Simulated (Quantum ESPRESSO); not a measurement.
# MgO (Periclase): the gap against the share of exact exchange, part 3 of 3

How does the gap of MgO (Periclase) depend on the share of exact exchange in a hybrid functional?

Quantum ESPRESSO 7.5; DFT PBE, scalar-relativistic, plane waves, PseudoDojo norm-conserving pseudopotentials, table sr-pbe-0.4.1-standard (the session's first sound run).

So far. Step 7 (Hybrid run, α = 0.2): At α = 0.2 the gap is 6.140 eV, +357 meV from α = 0.15.

The database entry behind the starting cell differs from later determinations by our own check (about 0.1 % long), so it need not match the best structure at ambient conditions.

### 8. Hybrid run, α = 0.25

Level of this step: DFT HSE-type hybrid, scalar-relativistic, plane waves, PseudoDojo norm-conserving pseudopotentials, table sr-pbe-0.4.1-standard (Quantum ESPRESSO).

Against step 7, at the same geometry, the exact exchange changes.

File scf.in:

```
&CONTROL
  calculation = 'scf'
  prefix      = 'x'
  outdir      = './tmp'
  pseudo_dir  = './pseudo'
  tprnfor     = .false.
  tstress     = .false.
/
&SYSTEM
  ibrav        = 0
  nat          = 2
  ntyp         = 2
  ecutwfc      = 84.0
  input_dft    = 'hse'
  occupations  = 'fixed'
  nbnd         = 10
  nqx1         = 3
  nqx2         = 3
  nqx3         = 3
  ecutfock     = 126
  exx_fraction = 0.25
/
&ELECTRONS
  conv_thr         = 1.0d-08
  mixing_beta      = 0.7
  electron_maxstep = 100
/
ATOMIC_SPECIES
 Mg     24.3050  Mg.upf
 O      15.9990  O.upf
CELL_PARAMETERS angstrom
     0.000000000    2.108500000    2.108500000
     2.108500000    0.000000000    2.108500000
     2.108500000    2.108500000    0.000000000
ATOMIC_POSITIONS crystal
 Mg     0.000000000   0.000000000   0.000000000
 O      0.500000000   0.500000000   0.500000000
K_POINTS automatic
 6 6 6 0 0 0
```

On the command line:

```bash
> OMP_NUM_THREADS=1 mpirun -n 4 pw.x -nk 4 -in scf.in > scf.out
```

Log:

```text
[banner, memory and clock lines left out]
Program PWSCF v.7.5

     IMPORTANT: XC functional enforced from input :
     Exchange-correlation= HSE
                           (   1   4  12   4   0   0   0)
     EXX-fraction              =        0.25
     Any further DFT definition will be discarded
     Please, verify this is what you really want

     EXX fraction changed:   0.25
     Message from routine setup :
     BEWARE: nonlinear core correction is not consistent with hybrid XC
[...]
estimated scf accuracy    <          6.5E-12 Ry

     convergence has been achieved in   3 iterations

     Using ACE for calculation of exact exchange
     ACE projected onto    10 (nbndproj) and applied to    10 (nbnd) bands

!!   total energy              =    -151.85896219 Ry
     Harris-Foulkes estimate   =    -151.85896219 Ry
     est. exchange err (dexx)  =          6.5E-10 Ry
     - averaged Fock potential =      10.07786282 Ry
     + Fock energy (ACE)       =      -5.03894330 Ry

     EXX self-consistency reached

     XML data file, charge density, pseudopotentials, collected wavefunctions
```

It took 26 s on 4 MPI ranks of Arm Neoverse V1, shared host; peak memory 0.45 GiB; 1.7 min of CPU time.

At α = 0.25 the gap is 6.501 eV, +362 meV from α = 0.2.

### 9. Hybrid run, α = 0.3

Against step 8, at the same geometry, the exact exchange changes.

Changes to scf.in since step 8:

```diff
@@ -20,3 +20,3 @@
   ecutfock     = 126
-  exx_fraction = 0.25
+  exx_fraction = 0.3
 /
```

Log:

```text
[banner, memory and clock lines left out]
Program PWSCF v.7.5

     IMPORTANT: XC functional enforced from input :
     Exchange-correlation= HSE
                           (   1   4  12   4   0   0   0)
     EXX-fraction              =        0.25
     Any further DFT definition will be discarded
     Please, verify this is what you really want

     EXX fraction changed:   0.30
     Message from routine setup :
     BEWARE: nonlinear core correction is not consistent with hybrid XC
[...]
estimated scf accuracy    <          2.1E-09 Ry

     convergence has been achieved in   1 iterations

     Using ACE for calculation of exact exchange
     ACE projected onto    10 (nbndproj) and applied to    10 (nbnd) bands

!!   total energy              =    -151.81113351 Ry
     Harris-Foulkes estimate   =    -151.81113351 Ry
     est. exchange err (dexx)  =          1.1E-09 Ry
     - averaged Fock potential =      12.09777196 Ry
     + Fock energy (ACE)       =      -6.04888517 Ry

     EXX self-consistency reached

     XML data file, charge density, pseudopotentials, collected wavefunctions
```

Wall time 26 s (4 MPI ranks); peak memory 0.45 GiB; 1.7 min of CPU time.

At α = 0.3 the gap is 6.865 eV, +364 meV from α = 0.25.

### 10. Hybrid run, α = 0.35

The geometry of step 9 again, with the exact exchange changed.

Changes to scf.in since step 9:

```diff
@@ -20,3 +20,3 @@
   ecutfock     = 126
-  exx_fraction = 0.3
+  exx_fraction = 0.35
 /
```

Log:

```text
[banner, memory and clock lines left out]
Program PWSCF v.7.5

     IMPORTANT: XC functional enforced from input :
     Exchange-correlation= HSE
                           (   1   4  12   4   0   0   0)
     EXX-fraction              =        0.25
     Any further DFT definition will be discarded
     Please, verify this is what you really want

     EXX fraction changed:   0.35
     Message from routine setup :
     BEWARE: nonlinear core correction is not consistent with hybrid XC
[...]
estimated scf accuracy    <          4.3E-09 Ry

     convergence has been achieved in   1 iterations

     Using ACE for calculation of exact exchange
     ACE projected onto    10 (nbndproj) and applied to    10 (nbnd) bands

!!   total energy              =    -151.76356004 Ry
     Harris-Foulkes estimate   =    -151.76356004 Ry
     est. exchange err (dexx)  =          3.2E-09 Ry
     - averaged Fock potential =      14.11899495 Ry
     + Fock energy (ACE)       =      -7.05949948 Ry

     EXX self-consistency reached

     XML data file, charge density, pseudopotentials, collected wavefunctions
```

It took 26 s on 4 MPI ranks; peak memory 0.45 GiB; 1.7 min of CPU time.

At α = 0.35 the gap is 7.233 eV, +368 meV from α = 0.3.

### 11. Hybrid run, α = 0.4

Against step 10, at the same geometry, the exact exchange changes.

Changes to scf.in since step 10:

```diff
@@ -20,3 +20,3 @@
   ecutfock     = 126
-  exx_fraction = 0.35
+  exx_fraction = 0.4
 /
```

Log:

```text
[banner, memory and clock lines left out]
Program PWSCF v.7.5

     IMPORTANT: XC functional enforced from input :
     Exchange-correlation= HSE
                           (   1   4  12   4   0   0   0)
     EXX-fraction              =        0.25
     Any further DFT definition will be discarded
     Please, verify this is what you really want

     EXX fraction changed:   0.40
     Message from routine setup :
     BEWARE: nonlinear core correction is not consistent with hybrid XC
[...]
estimated scf accuracy    <          1.0E-08 Ry

     convergence has been achieved in   1 iterations

     Using ACE for calculation of exact exchange
     ACE projected onto    10 (nbndproj) and applied to    10 (nbnd) bands

!!   total energy              =    -151.71623624 Ry
     Harris-Foulkes estimate   =    -151.71623625 Ry
     est. exchange err (dexx)  =          9.2E-09 Ry
     - averaged Fock potential =      16.14151594 Ry
     + Fock energy (ACE)       =      -8.07080132 Ry

     EXX self-consistency reached

     XML data file, charge density, pseudopotentials, collected wavefunctions
```

Wall time 26 s (4 MPI ranks); peak memory 0.45 GiB; 1.7 min of CPU time.

At α = 0.4 the gap is 7.605 eV, +371 meV from α = 0.35.

### 12. Hybrid run, α = 0.45

The geometry of step 11 again, with the exact exchange changed.

Changes to scf.in since step 11:

```diff
@@ -20,3 +20,3 @@
   ecutfock     = 126
-  exx_fraction = 0.4
+  exx_fraction = 0.45
 /
```

Log:

```text
[banner, memory and clock lines left out]
Program PWSCF v.7.5

     IMPORTANT: XC functional enforced from input :
     Exchange-correlation= HSE
                           (   1   4  12   4   0   0   0)
     EXX-fraction              =        0.25
     Any further DFT definition will be discarded
     Please, verify this is what you really want

     EXX fraction changed:   0.45
     Message from routine setup :
     BEWARE: nonlinear core correction is not consistent with hybrid XC
[...]
estimated scf accuracy    <          9.7E-09 Ry

     convergence has been achieved in   1 iterations

     Using ACE for calculation of exact exchange
     ACE projected onto    10 (nbndproj) and applied to    10 (nbnd) bands

!!   total energy              =    -151.66915681 Ry
     Harris-Foulkes estimate   =    -151.66915682 Ry
     est. exchange err (dexx)  =          3.0E-09 Ry
     - averaged Fock potential =      18.16537613 Ry
     + Fock energy (ACE)       =      -9.08272385 Ry

     EXX self-consistency reached

     XML data file, charge density, pseudopotentials, collected wavefunctions
```

It took 31 s on 4 MPI ranks; peak memory 0.45 GiB.

At α = 0.45 the gap is 7.979 eV, +374 meV from α = 0.4.

### 13. Outcome

```yaml
alpha_0p01: gap 4.802 eV
alpha_0p05: gap 5.079 eV
alpha_0p1: gap 5.429 eV
alpha_0p15: gap 5.782 eV
alpha_0p2: gap 6.140 eV
alpha_0p25: gap 6.501 eV
alpha_0p3: gap 6.865 eV
alpha_0p35: gap 7.233 eV
alpha_0p4: gap 7.605 eV
alpha_0p45: gap 7.979 eV
```

**Reading.** The gap grows almost linearly with the share α of exact exchange: E_g = 4.71 eV + 7.22 eV · α, with a largest miss of 20 meV. The exchange is screened beyond 1/ω with ω = 0.106 per bohr, so only its short-range part is mixed in. The gap is read on the 6×6×6 mesh, with exchange summed on 3×3×3 points; an extremum off the mesh would lower it, and a coarse exchange sum shifts gap and slope. Total energies of these runs are not comparable with the semilocal one. The pseudopotentials and their core corrections were made with PBE.

[Launcher and loader lines and one remark on files are left out of these logs.]

[Logs are printed without paths, hosts, clocks, repeated set-up lines and the standing remarks that a program may print on its own settings, such as how far it seeks lower states.]

[Hosts, paths, dates, database ids (printed as entryN), source tags and the programs' standing remarks are cut or masked in the printed files.]
